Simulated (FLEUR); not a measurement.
# How the volume moves the moments of FeCo (Wairauite), part 2 of 2

Wanted: the trend of the moments of FeCo (Wairauite) with the volume.

FLEUR MaX-R8.1; LDA (VWN); all-electron FLAPW, Dirac cores, scalar-relativistic bands.

So far, largest spin moment in the muffin-tin sphere (μB): step 2 (factor 1, start ferro ++) 2.77; step 3 (factor 1, start antiferro q=(0,1/2,1/2) +-+-) 2.65.

## 4. Factor 1, start no spin polarisation

The k list default-1 (kpts.xml, not shown) is a Γ-centred 10×10×10 mesh.

The input, inp.xml:

```
<?xml version="1.0" encoding="UTF-8" standalone="no"?>
<fleurInput fleurInputVersion="0.39">
   <comment>
      FeCo
   </comment>
   <calculationSetup>
      <cutoffs Kmax="3.76" Gmax="11.3" GmaxXC="11.3" numbands="0"/>
      <scfLoop itmax="110" minDistance="0.00002" maxIterBroyd="15" imix="Anderson" alpha="0.05" precondParam="0.0" spinf="2.0" sdNocoIR="T"/>
      <coreElectrons ctail="T" frcor="F" kcrel="0" coretail_lmax="0"/>
      <xcFunctional name="vwn" relativisticCorrections="F"/>
      <magnetism jspins="1"/>
      <soc l_soc="F" theta="0.0" phi="0.0" spav="F"/>
      <expertModes spex="0" secvar="F"/>
      <geometryOptimization l_f="F" forcealpha="1.0" forcemix="BFGS" epsdisp="0.00001" epsforce="0.00001"/>
      <ldaU l_linMix="F" mixParam="0.05" spinf="1.0"/>
   </calculationSetup>
   <cell>
      <bzIntegration valenceElectrons="33.0" mode="hist" fermiSmearingEnergy="0.00183747">
         <kPointListSelection listName="default-1"/>
         <xi:include xmlns:xi="http://www.w3.org/2001/XInclude" href="kpts.xml"> </xi:include>
      </bzIntegration>
      <xi:include xmlns:xi="http://www.w3.org/2001/XInclude" href="sym.xml"> </xi:include>
      <bulkLattice scale="1.0">
         <bravaisMatrix>
            <row-1>    5.3989475379821998     0.0000000000000000     0.0000000000000000</row-1>
            <row-2>    0.0000000000000000     5.3989475379821998     0.0000000000000000</row-2>
            <row-3>    0.0000000000000000     0.0000000000000000     5.3989475379821998</row-3>
         </bravaisMatrix>
      </bulkLattice>
   </cell>
   <atomSpecies>
      <species name="Iron (Fe)" element="Fe" atomicNumber="26">
         <mtSphere radius="2.18" gridPoints="721" logIncrement="0.017"/>
         <atomicCutoffs lmax="8" lnonsphr="6"/>
         <electronConfig flipSpins="F">
            <coreConfig>(1s1/2) (2s1/2) (2p1/2) (2p3/2)</coreConfig>
            <valenceConfig>(3s1/2) (3p1/2) (3p3/2) (4s1/2) (3d3/2) (3d5/2)</valenceConfig>
            <stateOccupation state="(3d3/2)" spinUp="1.200000" spinDown="1.200000"/>
            <stateOccupation state="(3d5/2)" spinUp="1.800000" spinDown="1.800000"/>
         </electronConfig>
         <energyParameters s="4" p="4" d="3" f="4"/>
         <lo type="SCLO" l="0" n="3" eDeriv="0"/>
         <lo type="SCLO" l="1" n="3" eDeriv="0"/>
      </species>
      <species name="Cobalt (Co)" element="Co" atomicNumber="27">
         <mtSphere radius="2.18" gridPoints="721" logIncrement="0.017"/>
         <atomicCutoffs lmax="8" lnonsphr="6"/>
         <electronConfig flipSpins="F">
            <coreConfig>(1s1/2) (2s1/2) (2p1/2) (2p3/2)</coreConfig>
            <valenceConfig>(3s1/2) (3p1/2) (3p3/2) (4s1/2) (3d3/2) (3d5/2)</valenceConfig>
            <stateOccupation state="(3d3/2)" spinUp="1.400000" spinDown="1.400000"/>
            <stateOccupation state="(3d5/2)" spinUp="2.100000" spinDown="2.100000"/>
         </electronConfig>
         <energyParameters s="4" p="4" d="3" f="4"/>
         <lo type="SCLO" l="0" n="3" eDeriv="0"/>
         <lo type="SCLO" l="1" n="3" eDeriv="0"/>
      </species>
   </atomSpecies>
   <atomGroups>
      <atomGroup species="Iron (Fe)">
         <relPos label="                   1">1.000/2.000 1.000/2.000 1.000/2.000</relPos>
         <force calculate="T" relaxXYZ="TTT"/>
      </atomGroup>
      <atomGroup species="Cobalt (Co)">
         <relPos label="                   2">.0000000000 .0000000000 .0000000000</relPos>
         <force calculate="T" relaxXYZ="TTT"/>
      </atomGroup>
   </atomGroups>
   <output dos="F" band="F" slice="F">
      <bandDOS minEnergy="-.5*Htr" maxEnergy="0.5*Htr" sigma="0.015" storeEVData="T"/>
      <plotting iplot="0" polar="F">
         <plot TwoD="T" vec1="  1.0  0.0  0.0" vec2="  0.0  1.0  0.0" vec3="  0.0  0.0  1.0" zero="  0.0  0.0  0.0" file="plot"/>
      </plotting>
      <moessbauerParams electricFieldGradient="F" isomerShift="F" coreHyperfine="F" valenceHyperfine="F"/>
   </output>
</fleurInput>
```

The input, crystal.txt:

```
FeCo
&input film=F cartesian=F /
2.85700000000  0.00000000000  0.00000000000
0.00000000000  2.85700000000  0.00000000000
0.00000000000  0.00000000000  2.85700000000
1.8897261246
1.0 1.0 1.0

2
26 0.50000000000  0.50000000000  0.50000000000
27 0.00000000000  0.00000000000  0.00000000000

&kpt div1=10 div2=10 div3=10 gamma=T /
```

On the command line:

```console
OMP_NUM_THREADS=1 inpgen -f crystal.txt > inpgen.log  # inp.xml is then edited as shown
OMP_NUM_THREADS=1 mpirun -n 4 fleur_MPI > fleur.log
```

Log:

```text
[banner, memory and clock lines left out]
Welcome to FLEUR        (www.flapw.de)
      MaX-Release 8.1          (www.max-centre.eu)

 ========== k-point set info ==========
 Selected k-point list: default-1
 k-point list type: mesh
 10 x 10 x 10
 Number of k points: 56

 [... set-up left out ...]
 Iteration:     1   Distance:      21.79147393 me/bohr^3
 Iteration:     2   Distance:      13.86027305 me/bohr^3
 Iteration:     3   Distance:       8.80639510 me/bohr^3
 Iteration:     4   Distance:       5.86627988 me/bohr^3
 Iteration:     5   Distance:       7.25019866 me/bohr^3
[...]
<FermiEnergy value="0.3324104717" units="Htr"/>
         [... left out ...]
         <totalEnergy value="    -2661.7074244697" units="Htr">
            <sumOfEigenvalues value="    -1535.2286145144">
               <coreElectrons value="-1507.3550511396"/>
               <valenceElectrons value="-27.8735633749"/>
            </sumOfEigenvalues>
         [... left out ...]
            <freeEnergy value="-2661.7099635741"/>
            <extrapolationTo0K value="-2661.7086940219"/>
         </totalEnergy>
         <densityConvergence units="me/bohr^3">
            <chargeDensity spin="1" distance="0.0000190101"/>
         </densityConvergence>
      </iteration>
```

Run time: 4.4 s. Hardware: 4 MPI ranks of Arm Neoverse V1, shared host; peak memory 0.16 GiB; 17 s of CPU time.

This step gave:

```yaml
free_energy: -72428.8179 eV
program_s_band_gap_on_this_mesh_in_a_metal_only_a_level_spacing: 0.004106 eV
final_state: non-magnetic (no spin polarisation)
```

## 5. Factor 1.12, start ferro ++

The farthest finished point is shown in full.

Changes to inp.xml since step 4:

```diff
@@ -10,3 +10,3 @@
       <xcFunctional name="vwn" relativisticCorrections="F"/>
-      <magnetism jspins="1"/>
+      <magnetism jspins="2"/>
       <soc l_soc="F" theta="0.0" phi="0.0" spav="F"/>
@@ -24,5 +24,5 @@
          <bravaisMatrix>
-            <row-1>    5.3989475379821998     0.0000000000000000     0.0000000000000000</row-1>
-            <row-2>    0.0000000000000000     5.3989475379821998     0.0000000000000000</row-2>
-            <row-3>    0.0000000000000000     0.0000000000000000     5.3989475379821998</row-3>
+            <row-1>    5.6068006494395286     0.0000000000000000     0.0000000000000000</row-1>
+            <row-2>    0.0000000000000000     5.6068006494395286     0.0000000000000000</row-2>
+            <row-3>    0.0000000000000000     0.0000000000000000     5.6068006494395286</row-3>
          </bravaisMatrix>
@@ -31,3 +31,3 @@
    <atomSpecies>
-      <species name="Iron (Fe)" element="Fe" atomicNumber="26">
+      <species name="Iron (Fe) 2.801" element="Fe" atomicNumber="26">
          <mtSphere radius="2.18" gridPoints="721" logIncrement="0.017"/>
@@ -37,4 +37,4 @@
             <valenceConfig>(3s1/2) (3p1/2) (3p3/2) (4s1/2) (3d3/2) (3d5/2)</valenceConfig>
-            <stateOccupation state="(3d3/2)" spinUp="1.200000" spinDown="1.200000"/>
-            <stateOccupation state="(3d5/2)" spinUp="1.800000" spinDown="1.800000"/>
+            <stateOccupation state="(3d3/2)" spinUp="1.4005" spinDown="0.9995"/>
+            <stateOccupation state="(3d5/2)" spinUp="3.0" spinDown="0.6"/>
          </electronConfig>
@@ -44,3 +44,3 @@
       </species>
-      <species name="Cobalt (Co)" element="Co" atomicNumber="27">
+      <species name="Cobalt (Co2.000" element="Co" atomicNumber="27">
          <mtSphere radius="2.18" gridPoints="721" logIncrement="0.017"/>
@@ -50,4 +50,4 @@
             <valenceConfig>(3s1/2) (3p1/2) (3p3/2) (4s1/2) (3d3/2) (3d5/2)</valenceConfig>
-            <stateOccupation state="(3d3/2)" spinUp="1.400000" spinDown="1.400000"/>
-            <stateOccupation state="(3d5/2)" spinUp="2.100000" spinDown="2.100000"/>
+            <stateOccupation state="(3d3/2)" spinUp="1.5" spinDown="1.3"/>
+            <stateOccupation state="(3d5/2)" spinUp="3.0" spinDown="1.2"/>
          </electronConfig>
@@ -59,3 +59,3 @@
    <atomGroups>
-      <atomGroup species="Iron (Fe)">
+      <atomGroup species="Iron (Fe) 2.801">
          <relPos label="                   1">1.000/2.000 1.000/2.000 1.000/2.000</relPos>
@@ -63,3 +63,3 @@
       </atomGroup>
-      <atomGroup species="Cobalt (Co)">
+      <atomGroup species="Cobalt (Co2.000">
          <relPos label="                   2">.0000000000 .0000000000 .0000000000</relPos>
```

The input, crystal.txt:

```
FeCo
&input film=F cartesian=F /
2.96699112980  0.00000000000  0.00000000000
0.00000000000  2.96699112980  0.00000000000
0.00000000000  0.00000000000  2.96699112980
1.8897261246
1.0 1.0 1.0

2
26 0.50000000000  0.50000000000  0.50000000000 : 2.801
27 0.00000000000  0.00000000000  0.00000000000 : 2.000

&kpt div1=10 div2=10 div3=10 gamma=T /
```

Log:

```text
[banner, memory and clock lines left out]
Welcome to FLEUR        (www.flapw.de)
      MaX-Release 8.1          (www.max-centre.eu)

 ========== k-point set info ==========
 Selected k-point list: default-1
 k-point list type: mesh
 10 x 10 x 10
 Number of k points: 56

 [... set-up left out ...]
 Iteration:     1   Distance:      16.95584991 me/bohr^3
 Iteration:     2   Distance:      10.94227327 me/bohr^3
 Iteration:     3   Distance:      10.60689486 me/bohr^3
 Iteration:     4   Distance:       6.53708434 me/bohr^3
 Iteration:     5   Distance:       4.08784283 me/bohr^3
[...]
<sumOfEigenvalues value="    -1537.7189301807">
               <coreElectrons value="-1508.2253904202"/>
               <valenceElectrons value="-29.4935397606"/>
            </sumOfEigenvalues>
         [... left out ...]
            <freeEnergy value="-2661.7283190277"/>
            <extrapolationTo0K value="-2661.7281087060"/>
         </totalEnergy>
         <densityConvergence units="me/bohr^3">
            <chargeDensity spin="1" distance="0.0000054391"/>
            <chargeDensity spin="2" distance="0.0000065892"/>
            <overallChargeDensity distance="0.0000070948"/>
            <spinDensity distance="0.0000097809"/>
         </densityConvergence>
      </iteration>
```

It took 10 s on 4 MPI ranks; peak memory 0.2 GiB; 41 s of CPU time.

Spin moment in the muffin-tin sphere by atom:

| atom | spin moment in the muffin-tin sphere (μB) |
| --- | --- |
| Fe1 | 2.89 |
| Co2 | 1.83 |

Read from the output:

| Property | Result |
| --- | --- |
| free energy | -72429.3174 eV |
| program's band gap on this mesh (in a metal only a level spacing) | 0.007187 eV |
| magnetization | 4.662 μB |
| final state | ferromagnetic |

After 20 cycles the largest moment stands at 2.89 μB.

## 6. Factor 1.12, start antiferro q=(0,1/2,1/2) +-+-

The k list default-1 (kpts.xml, not shown) is a Γ-centred 10×5×10 mesh.

Changes to inp.xml since step 5:

```diff
@@ -17,3 +17,3 @@
    <cell>
-      <bzIntegration valenceElectrons="33.0" mode="hist" fermiSmearingEnergy="0.00183747">
+      <bzIntegration valenceElectrons="66.0" mode="hist" fermiSmearingEnergy="0.00183747">
          <kPointListSelection listName="default-1"/>
@@ -25,4 +25,4 @@
             <row-1>    5.6068006494395286     0.0000000000000000     0.0000000000000000</row-1>
-            <row-2>    0.0000000000000000     5.6068006494395286     0.0000000000000000</row-2>
-            <row-3>    0.0000000000000000     0.0000000000000000     5.6068006494395286</row-3>
+            <row-2>    0.0000000000000000    11.2136012988790572     0.0000000000000000</row-2>
+            <row-3>    0.0000000000000000     5.6068006494395286     5.6068006494395286</row-3>
          </bravaisMatrix>
@@ -39,2 +39,15 @@
             <stateOccupation state="(3d5/2)" spinUp="3.0" spinDown="0.6"/>
+         </electronConfig>
+         <energyParameters s="4" p="4" d="3" f="4"/>
+         <lo type="SCLO" l="0" n="3" eDeriv="0"/>
+         <lo type="SCLO" l="1" n="3" eDeriv="0"/>
+      </species>
+      <species name="Iron (Fe) -2.801" element="Fe" atomicNumber="26">
+         <mtSphere radius="2.18" gridPoints="721" logIncrement="0.017"/>
+         <atomicCutoffs lmax="8" lnonsphr="6"/>
+         <electronConfig flipSpins="F">
+            <coreConfig>(1s1/2) (2s1/2) (2p1/2) (2p3/2)</coreConfig>
+            <valenceConfig>(3s1/2) (3p1/2) (3p3/2) (4s1/2) (3d3/2) (3d5/2)</valenceConfig>
+            <stateOccupation state="(3d3/2)" spinUp="0.9995" spinDown="1.4005"/>
+            <stateOccupation state="(3d5/2)" spinUp="0.6" spinDown="3.0"/>
          </electronConfig>
@@ -57,2 +70,15 @@
       </species>
+      <species name="Cobalt (Co-2.000" element="Co" atomicNumber="27">
+         <mtSphere radius="2.18" gridPoints="721" logIncrement="0.017"/>
+         <atomicCutoffs lmax="8" lnonsphr="6"/>
+         <electronConfig flipSpins="F">
+            <coreConfig>(1s1/2) (2s1/2) (2p1/2) (2p3/2)</coreConfig>
+            <valenceConfig>(3s1/2) (3p1/2) (3p3/2) (4s1/2) (3d3/2) (3d5/2)</valenceConfig>
+            <stateOccupation state="(3d3/2)" spinUp="1.3" spinDown="1.5"/>
+            <stateOccupation state="(3d5/2)" spinUp="1.2" spinDown="3.0"/>
+         </electronConfig>
+         <energyParameters s="4" p="4" d="3" f="4"/>
+         <lo type="SCLO" l="0" n="3" eDeriv="0"/>
+         <lo type="SCLO" l="1" n="3" eDeriv="0"/>
+      </species>
    </atomSpecies>
@@ -60,3 +86,7 @@
       <atomGroup species="Iron (Fe) 2.801">
-         <relPos label="                   1">1.000/2.000 1.000/2.000 1.000/2.000</relPos>
+         <relPos label="                   1">1.000/2.000 .0000000000 1.000/2.000</relPos>
+         <force calculate="T" relaxXYZ="TTT"/>
+      </atomGroup>
+      <atomGroup species="Iron (Fe) -2.801">
+         <relPos label="                   2">1.000/2.000 1.000/2.000 1.000/2.000</relPos>
          <force calculate="T" relaxXYZ="TTT"/>
@@ -64,3 +94,7 @@
       <atomGroup species="Cobalt (Co2.000">
-         <relPos label="                   2">.0000000000 .0000000000 .0000000000</relPos>
+         <relPos label="                   3">.0000000000 .0000000000 .0000000000</relPos>
+         <force calculate="T" relaxXYZ="TTT"/>
+      </atomGroup>
+      <atomGroup species="Cobalt (Co-2.000">
+         <relPos label="                   4">.0000000000 1.000/2.000 .0000000000</relPos>
          <force calculate="T" relaxXYZ="TTT"/>
```

The input, crystal.txt:

```
FeCo
&input film=F cartesian=F /
2.96699112980  0.00000000000  0.00000000000
0.00000000000  5.93398225960  0.00000000000
0.00000000000  2.96699112980  2.96699112980
1.8897261246
1.0 1.0 1.0

4
26 0.50000000000  0.00000000000  0.50000000000 : 2.801
26 0.50000000000  0.50000000000  0.50000000000 : -2.801
27 0.00000000000  0.00000000000  0.00000000000 : 2.000
27 0.00000000000  0.50000000000  0.00000000000 : -2.000

&kpt div1=10 div2=5 div3=10 gamma=T /
```

Log:

```text
[banner, memory and clock lines left out]
Welcome to FLEUR        (www.flapw.de)
      MaX-Release 8.1          (www.max-centre.eu)

 ========== k-point set info ==========
 Selected k-point list: default-1
 k-point list type: mesh
 10 x 5 x 10
 Number of k points: 156

 [... set-up left out ...]
 Iteration:     1   Distance:      22.66591329 me/bohr^3
 Iteration:     2   Distance:      10.81688081 me/bohr^3
 Iteration:     3   Distance:      12.26841672 me/bohr^3
 Iteration:     4   Distance:       7.77641219 me/bohr^3
 Iteration:     5   Distance:       9.86608554 me/bohr^3
[...]
<sumOfEigenvalues value="    -3075.2972321875">
               <coreElectrons value="-3016.4541494219"/>
               <valenceElectrons value="-58.8430827656"/>
            </sumOfEigenvalues>
         [... left out ...]
            <freeEnergy value="-5323.4173706909"/>
            <extrapolationTo0K value="-5323.4165073626"/>
         </totalEnergy>
         <densityConvergence units="me/bohr^3">
            <chargeDensity spin="1" distance="0.0000032576"/>
            <chargeDensity spin="2" distance="0.0000036036"/>
            <overallChargeDensity distance="0.0000040952"/>
            <spinDensity distance="0.0000055159"/>
         </densityConvergence>
      </iteration>
```

Wall time 3.9 min (4 MPI ranks); peak memory 0.34 GiB.

This step gave:

- free energy: -144857.5662 eV
- program's band gap on this mesh (in a metal only a level spacing): 2.02e-4 eV
- magnetization: 0 μB
- final state: antiferromagnetic
- largest moment: 2.845 μB

After 41 cycles the largest moment stands at 2.85 μB.

## 7. The series

In all 27 runs were made at the factors 0.88, 0.91, 0.94, 0.97, 1, 1.03, 1.06, 1.09 and 1.12, of which 24 converged. The tables hold the factors at which the parallel start converged, and CPU times count converged runs alone. Differences are of free energies.

Final states:

| volume factor | ferro ++ | antiferro q=(0,1/2,1/2) +-+- | no spin polarisation | CPU time (s) |
| --- | --- | --- | --- | --- |
| 0.88 | ferromagnetic | - | non-magnetic | 52.07 |
| 0.91 | ferromagnetic | - | non-magnetic | 53.29 |
| 0.94 | ferromagnetic | - | non-magnetic | 51.43 |
| 0.97 | ferromagnetic | antiferromagnetic | non-magnetic | 1108 |
| 1 | ferromagnetic | antiferromagnetic | non-magnetic | 1040 |
| 1.03 | ferromagnetic | antiferromagnetic | non-magnetic | 914.2 |
| 1.06 | ferromagnetic | antiferromagnetic | non-magnetic | 937.3 |
| 1.09 | ferromagnetic | antiferromagnetic | non-magnetic | 964.3 |
| 1.12 | ferromagnetic | antiferromagnetic | non-magnetic | 999.6 |

Energy over the lowest point, ferro ++ against volume factor:

| volume factor | energy over the lowest point, ferro ++ (meV a primitive cell) |
| --- | --- |
| 0.8800 | 21.3 |
| 0.9100 | 0 |
| 0.9400 | 14.3 |
| 0.9700 | 60.2 |
| 1.0000 | 132 |
| 1.0300 | 224 |
| 1.0600 | 331 |
| 1.0900 | 456 |
| 1.1200 | 587 |

Table of largest sphere moment by volume factor:

| volume factor | ferro ++ (μB) | antiferro q=(0,1/2,1/2) +-+- (μB) |
| --- | --- | --- |
| 0.8800 | 2.57 | - |
| 0.9100 | 2.63 | - |
| 0.9400 | 2.68 | - |
| 0.9700 | 2.73 | 2.57 |
| 1.0000 | 2.77 | 2.65 |
| 1.0300 | 2.80 | 2.71 |
| 1.0600 | 2.83 | 2.76 |
| 1.0900 | 2.87 | 2.81 |
| 1.1200 | 2.89 | 2.85 |

Net moment, ferro ++ against volume factor:

| volume factor | net moment, ferro ++ (μB a primitive cell) |
| --- | --- |
| 0.8800 | 4.28 |
| 0.9100 | 4.34 |
| 0.9400 | 4.40 |
| 0.9700 | 4.46 |
| 1.0000 | 4.51 |
| 1.0300 | 4.54 |
| 1.0600 | 4.58 |
| 1.0900 | 4.62 |
| 1.1200 | 4.66 |

Energy less that of the parallel start against volume factor; values in meV a seeded atom:

| volume factor | antiferro q=(0,1/2,1/2) +-+- | no spin polarisation |
| --- | --- | --- |
| 0.8800 | - | 316 |
| 0.9100 | - | 359 |
| 0.9400 | - | 400 |
| 0.9700 | 233 | 440 |
| 1.0000 | 243 | 477 |
| 1.0300 | 251 | 513 |
| 1.0600 | 257 | 546 |
| 1.0900 | 263 | 578 |
| 1.1200 | 267 | 610 |

## 8. Outcome

```
largest moment, parallel start                             : 2.57 μB at 0.88, 2.89 μB at 1.12
net moment, parallel start                                 : 4.28 to 4.66 μB a primitive cell
start antiferro q=(0,1/2,1/2) +-+- less the parallel start : +232.7 meV at 0.97, +267.1 meV at 1.12, a seeded atom
spinless run less the parallel start                       : +316.0 meV at 0.88, +609.6 meV at 1.12, a seeded atom
```

**Reading.** The largest moment of the parallel start goes from 2.57 μB at 0.88 to 2.89 μB at 1.12. Its energy is least at 0.91 of the points run. The start antiferro q=(0,1/2,1/2) +-+- lies over the parallel start at every point where both finished. The spinless run lies over the parallel start at every point where both finished. The opposed order is one of several, taken for its small cell; another can lie lower, so the scan does not name the ground state. Atoms were not relaxed at any point.

[Logs and program files are shortened in this print: banners, set-up blocks, solver, clock and traceback lines can be left out without a mark of their own.]

[Logs are printed without paths, hosts, clocks, repeated set-up lines and the standing remarks that a program may print on its own settings, such as how far it seeks lower states.]

[Hosts, paths, dates, database ids (printed as entryN), source tags and the programs' standing remarks are cut or masked in the printed files.]

[Where a cell is said to come from a database of computed structures, the database is the Materials Project.]
